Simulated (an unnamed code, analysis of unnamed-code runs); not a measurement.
## Core levels around As_Si in SiO2 (P3_121)

Aim: core-level binding energies of the atoms next to As_Si in SiO2 (P3_121), against far atoms. Model: a cell of 72 host atoms with 1 Si taken out and 1 As put in, relaxed beforehand.

Main program and level: unnamed code; plane-wave PAW DFT, PBE; single point of a charged defect supercell with a full core hole on one atom; PAW set soft_1.

**1. The starting structure**

The cell holds 72 atoms: 23 Si, 48 O and 1 As. Cell: a = 10.042 Å, b = 10.042 Å, c = 11.019 Å, α = 90.0°, β = 90.0°, γ = 120.0°. It derives from SiO2 (space group P3_121). Nearest the centre at fractional (0.262, 0.262, 0.500): As10 at 0.30 Å, O4 at 1.55 Å, O14 at 1.78 Å, O16 at 2.07 Å, O9 at 2.09 Å, Si2 at 2.99 Å, Si30 at 3.11 Å, Si12 at 3.18 Å. The cell carries charge −1.

The cell's shortest repeat is 10.0 Å.

**2. A core hole on one atom**

The cell is charged (−1), so each hole is a run of its own, at one more unit of charge.

The input, core.qm1.Si_a/input.yaml:

```yaml
crystal:
  lattice:
    - [10.04161212, 0.0, 0.0]
    - [-5.02080606, 8.69629119, 0.0]
    - [0.0, 0.0, 11.01850023]
  atoms:
    - { symbol: Si, position: [0.26279393283, 0.26135005924, 0.00186435137] }
    - { symbol: Si, position: [0.00641209044, 0.23568139395, 0.34379354579] }
    - { symbol: Si, position: [0.23520130088, -0.00701009055, 0.16500682141] }
    - { symbol: O, position: [0.10854592178, 0.18971362839, 0.42800529164] }
    - { symbol: O, position: [0.29898869951, 0.41671805666, 0.07470101893] }
    - { symbol: O, position: [0.10442194472, 0.38233141157, 0.25506226554] }
    - { symbol: O, position: [0.20468155875, 0.11863964129, 0.09660339966] }
    - { symbol: O, position: [0.37403761086, 0.072780012, 0.26289584199] }
    - { symbol: O, position: [0.41159439438, 0.34019212992, 0.35208575189] }
    - { symbol: As, position: [0.29294673132, 0.26533063917, 0.50624501723] }
    - { symbol: Si, position: [0.00945172327, 0.2452564481, 0.82324104931] }
    - { symbol: Si, position: [0.22207846199, -0.0012522002, 0.68207541231] }
    - { symbol: O, position: [0.12900610065, 0.2152930105, 0.90108243256] }
    - { symbol: O, position: [0.30253484604, 0.44904575489, 0.54405288303] }
    - { symbol: O, position: [0.08909708953, 0.3755423519, 0.7186198655] }
    - { symbol: O, position: [0.1756839062, 0.12572246652, 0.65285446621] }
    - { symbol: O, position: [0.36366056977, 0.06094380171, 0.78355896442] }
    - { symbol: O, position: [0.42076516356, 0.2943391049, 0.93489267268] }
    - { symbol: Si, position: [0.25006640269, 0.74491115669, 0.00146943506] }
    - { symbol: Si, position: [-0.00106555905, 0.73643394404, 0.3352572015] }
    - { symbol: Si, position: [0.24811815176, 0.50295654309, 0.17426036524] }
    - { symbol: O, position: [0.12855537686, 0.71105924927, 0.40220426905] }
    - { symbol: O, position: [0.28123912164, 0.90418676363, 0.06423862962] }
    - { symbol: O, position: [0.07628494964, 0.8711311828, 0.23307709323] }
    - { symbol: O, position: [0.19407767083, 0.60983600746, 0.10239186903] }
    - { symbol: O, position: [0.39191250031, 0.61475651324, 0.25900345141] }
    - { symbol: O, position: [0.42280512845, 0.81281742235, 0.43886860807] }
    - { symbol: Si, position: [0.26357163426, 0.7793379896, 0.50566444656] }
    - { symbol: Si, position: [-0.01192799418, 0.7213635513, 0.83948538902] }
    - { symbol: Si, position: [0.24710877651, 0.5106925914, 0.65826519127] }
    - { symbol: O, position: [0.11391596953, 0.68610595763, 0.90118184887] }
    - { symbol: O, position: [0.28114363456, 0.93586215118, 0.56519268284] }
    - { symbol: O, position: [0.06983738866, 0.84552567049, 0.73326914673] }
    - { symbol: O, position: [0.21889222965, 0.64920611171, 0.61089770261] }
    - { symbol: O, position: [0.37778248737, 0.57809919856, 0.76535647561] }
    - { symbol: O, position: [0.41069203379, 0.77830645951, 0.93879705679] }
    - { symbol: Si, position: [0.7775694855, 0.27596855172, -0.00775505339] }
    - { symbol: Si, position: [0.49584708735, 0.24725445657, 0.31195949482] }
    - { symbol: Si, position: [0.7545747731, 0.0144050852, 0.16683931448] }
    - { symbol: O, position: [0.59967559224, 0.22058677126, 0.41455387211] }
    - { symbol: O, position: [0.825971122, 0.44552289806, 0.04714244897] }
    - { symbol: O, position: [0.60651480184, 0.34180447788, 0.19817376509] }
    - { symbol: O, position: [0.73722866433, 0.14880701087, 0.09908321908] }
    - { symbol: O, position: [0.90033358408, 0.08638620879, 0.25832099369] }
    - { symbol: O, position: [0.89255154067, 0.27701950784, 0.42076295617] }
    - { symbol: Si, position: [0.746004504, 0.2544400674, 0.49865080173] }
    - { symbol: Si, position: [0.4931733074, 0.22763982876, 0.83563500862] }
    - { symbol: Si, position: [0.73691012245, -0.00222165723, 0.66869306254] }
[... 6 lines left out ...]
    - { symbol: Si_a, position: [0.7583252933, 0.75684433632, 0.00341413979] }
    - { symbol: Si, position: [0.50818761377, 0.7631313871, 0.3374621809] }
    - { symbol: Si, position: [0.7548634588, 0.4998332273, 0.15677125304] }
[... 4 lines left out ...]
    - { symbol: O, position: [0.87642243381, 0.57644017817, 0.26849990344] }
    - { symbol: O, position: [0.91262372052, 0.78395165425, 0.43640969459] }
    - { symbol: Si, position: [0.75658304367, 0.754606982, 0.50362994352] }
    - { symbol: Si, position: [0.49832687713, 0.73410267352, 0.83586176347] }
    - { symbol: Si, position: [0.72894490078, 0.48650823478, 0.66882284465] }
    - { symbol: O, position: [0.62464005943, 0.70076407698, 0.90046243463] }
    - { symbol: O, position: [0.79135065034, 0.90873926321, 0.57616671552] }
    - { symbol: O, position: [0.58101398582, 0.87585461127, 0.74018410834] }
    - { symbol: O, position: [0.69761352539, 0.61091808582, 0.59836744744] }
    - { symbol: O, position: [0.84925114302, 0.56474401389, 0.78057569312] }
    - { symbol: O, position: [0.91850310617, 0.7887772181, 0.94107485951] }
basis:
  ecutwfc: 420
  xc_grid: 2
hamiltonian:
  xc: pbe
  pseudopotentials: { kind: paw, core_hole: { Si_a: "2p" }, paw: { folder: soft_1 } }
kpoints:
  mp_grid: { grid: [1, 1, 1] }
magnetization:
  spin_polarized: true
  initial_magnetization: 0
  spin_locking: { lock_magnetization: hard }
scf:
  occupations: { method: fermi_dirac, width: 0.01 }
  max_iter: 100
output: {}
```

Started as:

```console
dft run input.yaml --threads 4 --pin off --max-ram 7536MiB --backend cpu --events-out ev --progress --plain --runs-dir out
```

Numbers of over 12 decimals in the logs are rounded to 6 here.

The program printed:

```text
[... repeated set-up lines and file paths are left out, and long positions are rounded to six places ...]
Engine: dft, aarch64-unknown-linux-gnu
Pseudopotentials: kind: paw
Pseudopotential: Si, paw, valence charge 4, recommended cutoff 420 eV (normal), soft_1/Si.paw
Pseudopotential: O, paw, valence charge 6, recommended cutoff 420 eV (normal), soft_1/O.paw
Pseudopotential: As, paw, valence charge 15, recommended cutoff 420 eV (normal), soft_1/As.paw
Pseudopotential: Si_a, paw, valence charge 5, recommended cutoff 420 eV (normal), soft_1/Si.paw, 2p core hole on 1 atom (core spin parallel to the valence's): core energy change +131.694939 eV an atom, in the total energy; [...]
Several datasets of one element share the cell: Si, Si_a
Functional definition: PBE
  parameter kappa = 0.804
  parameter beta = 0.066725
  exchange = pbe_x(kappa = kappa, mu = beta*pi^2/3)
  correlation = pbe_c(beta = beta)
Crystal: 72 atoms, lattice volume = 962.188 Å³
Basis set: ecut = 420 eV, 18793 PW (Γ), exchange–correlation on 144×144×150 points (8 copies of the dense FFT grid, shifted against one another)
Bands: 270, of which v1, the nominal top of the filled ones, is band 198 counted from 1 (197 counted from 0)
Symmetry: 1 space group operations
Space group: P1 (ITA 1), of the structure as read, at distance tolerance 9.9e-5 Å
k-points: 1
Non-local potential: Si, projectors of the file, l = 0: 2, l = 1: 2, l = 2: 1
Non-local potential: O, projectors of the file, l = 0: 2, l = 1: 2, l = 2: 1
Non-local potential: As, projectors of the file, l = 0: 2, l = 1: 2, l = 2: 3, l = 3: 1
Non-local potential: Si_a, projectors of the file, l = 0: 2, l = 1: 2, l = 2: 1
PAW form: soft (Blöchl's): semilocal exchange-correlation on the pseudo side does not see the compensation charge
PAW one-centre angular grid: Si, 110 points (default); XC on 64 Gauss nodes
PAW one-centre angular grid: O, 110 points (default); XC on 64 Gauss nodes
PAW one-centre angular grid: As, 590 points (default); XC on 64 Gauss nodes
PAW one-centre angular grid: Si_a, 110 points (default); XC on its mesh's 2503 points in the sphere
Initial density: superposition of atomic densities (chi_scale 0.1, normalization cell, long waves kept (reshape's long-wave potential 0.32 eV rms))
Initial wavefunctions: pseudopotential atomic-orbital guess
Functional: x = pbe(κ = 0.804, μ = 0.219515), c = pbe(β = 0.066725)
SCF iter   1: F=—  HF=-46728.550499 eV  |F-HF|=—  |Δ(HF+E_count)|=         —  Δρ=6.24e-2 (↑6.24e-2 ↓6.24e-2)  dr2=1.40e2  dr2_m=4.71e-10  M=0.000 μB ∫|m|=0.000 μB  β_m=0.30  ethr=3.10e-3  ⟨swp⟩=6.0  Hψ=2412  notcnv=0  defer=58
preconditioner: auto → Resta (q_TF=auto, 2.353 Å⁻¹)  ε∞=2.8  [insulator: Δε(μ)=4.991 eV  Ē_g=17.518 eV  σ=0.010 eV  W_gap=1.00  n_scr=212 (ndim 8)  ℏωp=23.5 eV  f_vac=0.023  D(μ)=0.00/eV (n_scr^D=0)  ε∞_Penn≈2.8]
spin=Collinear: Resta preconditioning applied to the charge; magnetization (m = ρ↑ − ρ↓) channel mixes plain (no charge-response kernel on spin).
SCF iter   2: F=—  HF=-46696.591719 eV  |F-HF|=—  |Δ(HF+E_count)|=    3.20e1  Δρ=2.85e-2 (↑2.84e-2 ↓2.85e-2)  dr2=3.16e1  dr2_m=6.00e-4  M=0.000 μB ∫|m|=0.053 μB  β_m=0.42  ethr=3.10e-3  ⟨swp⟩=3.0  Hψ=1024  notcnv=0  defer=134
SCF iter   3: F=—  HF=-46689.664485 eV  |F-HF|=—  |Δ(HF+E_count)|=    6.93e0  Δρ=1.23e-2 (↑1.23e-2 ↓1.23e-2)  dr2=3.41e0  dr2_m=1.77e-4  M=0.000 μB ∫|m|=0.068 μB  β_m=0.67  ethr=3.10e-3  ⟨swp⟩=4.5  Hψ=1443  notcnv=0  defer=130
SCF iter   4: F=—  HF=-46689.545321 eV  |F-HF|=—  |Δ(HF+E_count)|=   1.19e-1  Δρ=2.15e-3 (↑2.15e-3 ↓2.14e-3)  dr2=1.29e-1  dr2_m=4.60e-5  M=0.000 μB ∫|m|=0.074 μB  β_m=0.66  ethr=8.61e-4  ⟨swp⟩=3.0  Hψ=1040  notcnv=0  defer=132
SCF iter   5: F=—  HF=-46689.564603 eV  |F-HF|=—  |Δ(HF+E_count)|=   1.93e-2  Δρ=8.77e-4 (↑8.77e-4 ↓8.75e-4)  dr2=2.85e-2  dr2_m=1.43e-5  M=0.000 μB ∫|m|=0.076 μB  β_m=0.69  ethr=3.25e-5  ⟨swp⟩=3.0  Hψ=1034  notcnv=0  defer=132
SCF iter   6: F=—  HF=-46689.577156 eV  |F-HF|=—  |Δ(HF+E_count)|=   1.26e-2  Δρ=2.96e-4 (↑2.93e-4 ↓2.96e-4)  dr2=2.85e-3  dr2_m=7.02e-7  M=0.000 μB ∫|m|=0.078 μB  β_m=0.74  ethr=7.19e-6  ⟨swp⟩=3.0  Hψ=726  notcnv=0  defer=132
SCF iter   7: F=—  HF=-46689.579780 eV  |F-HF|=—  |Δ(HF+E_count)|=   2.62e-3  Δρ=1.36e-4 (↑1.36e-4 ↓1.35e-4)  dr2=5.63e-4  dr2_m=6.94e-8  M=0.000 μB ∫|m|=0.079 μB  β_m=0.68  ethr=7.19e-7  ⟨swp⟩=2.0  Hψ=816  notcnv=0  defer=132
SCF iter   8: F=—  HF=-46689.579957 eV  |F-HF|=—  |Δ(HF+E_count)|=   1.77e-4  Δρ=4.37e-5 (↑4.36e-5 ↓4.37e-5)  dr2=6.10e-5  dr2_m=5.33e-8  M=0.000 μB ∫|m|=0.079 μB  β_m=0.70  ethr=1.42e-7  ⟨swp⟩=2.0  Hψ=810  notcnv=0  defer=132
SCF iter   9: F=—  HF=-46689.579432 eV  |F-HF|=—  |Δ(HF+E_count)|=   5.25e-4  Δρ=1.62e-5 (↑1.62e-5 ↓1.60e-5)  dr2=8.70e-6  dr2_m=7.78e-9  M=0.000 μB ∫|m|=0.079 μB  β_m=0.66  ethr=1.54e-8  ⟨swp⟩=2.0  Hψ=804  notcnv=0  defer=132
SCF iter  10: F=—  HF=-46689.579440 eV  |F-HF|=—  |Δ(HF+E_count)|=   8.07e-6  Δρ=5.38e-6 (↑5.37e-6 ↓5.38e-6)  dr2=9.50e-7  dr2_m=1.24e-9  M=0.000 μB ∫|m|=0.079 μB  β_m=0.72  ethr=2.20e-9  ⟨swp⟩=2.0  Hψ=804  notcnv=0  defer=132
SCF iter  11: F=—  HF=-46689.579442 eV  |F-HF|=—  |Δ(HF+E_count)|=   1.54e-6  Δρ=2.76e-6 (↑2.75e-6 ↓2.76e-6)  dr2=2.45e-7  dr2_m=1.39e-10  M=0.000 μB ∫|m|=0.079 μB  β_m=0.67  ethr=2.40e-10  ⟨swp⟩=2.0  Hψ=804  notcnv=0  defer=132
SCF iter  12: F=-46689.579442 eV  HF=-46689.579442 eV  |F-HF|=2.57e-8  |Δ(HF+E_count)|=   1.18e-7  Δρ=1.19e-6 (↑1.18e-6 ↓1.19e-6)  dr2=4.43e-8  dr2_m=4.00e-11  M=0.000 μB ∫|m|=0.079 μB  ethr=2.53e-11  ⟨swp⟩=3.0  Hψ=1340  notcnv=0
SCF 1 converged in 12 iterations: F = -46689.579442 eV  dr2 = 4.43e-8
  greatest PAW one-centre occupation: 1.000 electrons in one spin orbital (limit 2), on the As atom at site 9 (counted from 0), in its partial waves of l = 2
SCF converged after 12 iterations
Stability checked in part: among states of this total moment the steps that led to this state did not find it unstable. No probe was made; neither looks for a lower state of another moment (fixed_total_moment; see scf.lower_state_search)
Magnetization: 0.0000 μB (198.0000 up, 198.0000 down)
Absolute magnetization: 0.0789 μB (∫|ρ↑−ρ↓|, with the PAW one-centre terms)
Spin contamination: 0.0005 ħ² per cell (⟨S²⟩ above its minimum at these occupations)
Per-site moments (μB) at R_I (Å): [(-5.399388363828306e-8, 0.669032), (-3.4344152003638288e-6, 0.665043), (1.1267166743520385e-7, 0.669207), [... 69 left out ...]
Free energy (F): -46689.579442 eV
Harris-Foulkes:  -46689.579442 eV  (|F-HF|=2.57e-8)
Internal energy: -46689.579442 eV  (E = F + TS)
E sigma→0 (E₀):  -46689.579442 eV
Fermi energy:    5.834371 (↑ 5.830911, ↓ 5.881530) eV
--- Per-component energies (eV) ---
  E_band       = -2104.658682
  E_kinetic    = 9372.644643
  E_local      = -26929.422169  (includes V_loc(G=0)·N_el)
  E_nonlocal   = 2626.858000
  E_hartree    = 10361.990435
  E_xc         = -4836.381234
  E_vxc        = -5604.217187  (∫ρ·V_xc dr)
  E_paw        = -21610.456339  (= ΣΔE_a)
  E_vpaw       = -2294.554536  (= ΣTr[D̂ρ^β])
  E_aug_tail   = 0.039772  (compensation charges beyond the density's cutoff)
  E_ewald      = -15806.547489
  E_core_change = 131.694939  (= ΣΔE_core)
  E_smearing   = -0.000000  (= −TS)
  E_closure    = -0.000000  (closes the sum)
  Σ components = -46689.579442   (vs F -46689.579442, Δ=0.00e0)
```

Wall time 17 s (4 threads of Arm Neoverse V1, shared host); peak memory 1.7 GiB.

In the SCF lines HF is the Harris–Foulkes energy and dr2 the Hartree energy of the density residual, in eV; the loop may stop once dr2 is under the threshold and the program's other checks hold. Hψ counts applications of the Hamiltonian.

**3. The other atoms**

The same input with the label on another atom. Differences of total energies between atoms of one element are shifts of the binding energy; the hole's own image term cancels, but its interaction with the images of the charged defect depends on where it sits, and is left in.

| atom | shell | distance (Å) | shift from the farthest atom (eV) | time |
| --- | --- | --- | --- | --- |
| O4 | 1s | 1.55 | -1.10 | 19 s |
| O14 | 1s | 1.78 | -1.04 | 19 s |
| O16 | 1s | 2.07 | -2.56 | 18 s |
| O41 | 1s | 7.07 | +0.00 | 19 s |
| Si2 | 2p | 2.99 | -0.49 | 17 s |
| Si55 | 2p | 7.40 | +0.00 | 17 s |

**4. What came out**

| Quantity | Value |
| --- | --- |
| shift of O 1s on O16, 2.1 Å from the centre | -2.56 eV |
| shift of O 1s on O4, 1.6 Å from the centre | -1.10 eV |
| shift of O 1s on O14, 1.8 Å from the centre | -1.04 eV |
| shift of Si 2p on Si2, 3.0 Å from the centre | -0.49 eV |

In words: The largest shift is -2.56 eV, on O16: a lower binding energy, as for an atom that has gained charge or whose hole is screened by the defect's electrons. Total-energy differences hold the final-state screening. The far atom is only some ångströms off, so it stands for the bulk roughly; holes see their images. What this leaves open: sampling at the zone centre alone can move energies of charged and open-shell states by tenths of an eV or more in cells of this size; PBE makes the gap too small and tends to spread out bound carriers.

[Logs are printed without paths, hosts, clocks, repeated set-up lines and the standing remarks that a program may print on its own settings, such as how far it seeks lower states.]

[Hosts, paths, dates, database ids (printed as entryN), source tags and the programs' standing remarks are cut or masked in the printed files.]

[For some hosts the program warned that the k-mesh of the response run may be too coarse for force constants and the static dielectric constant; such warnings are not shown here.]
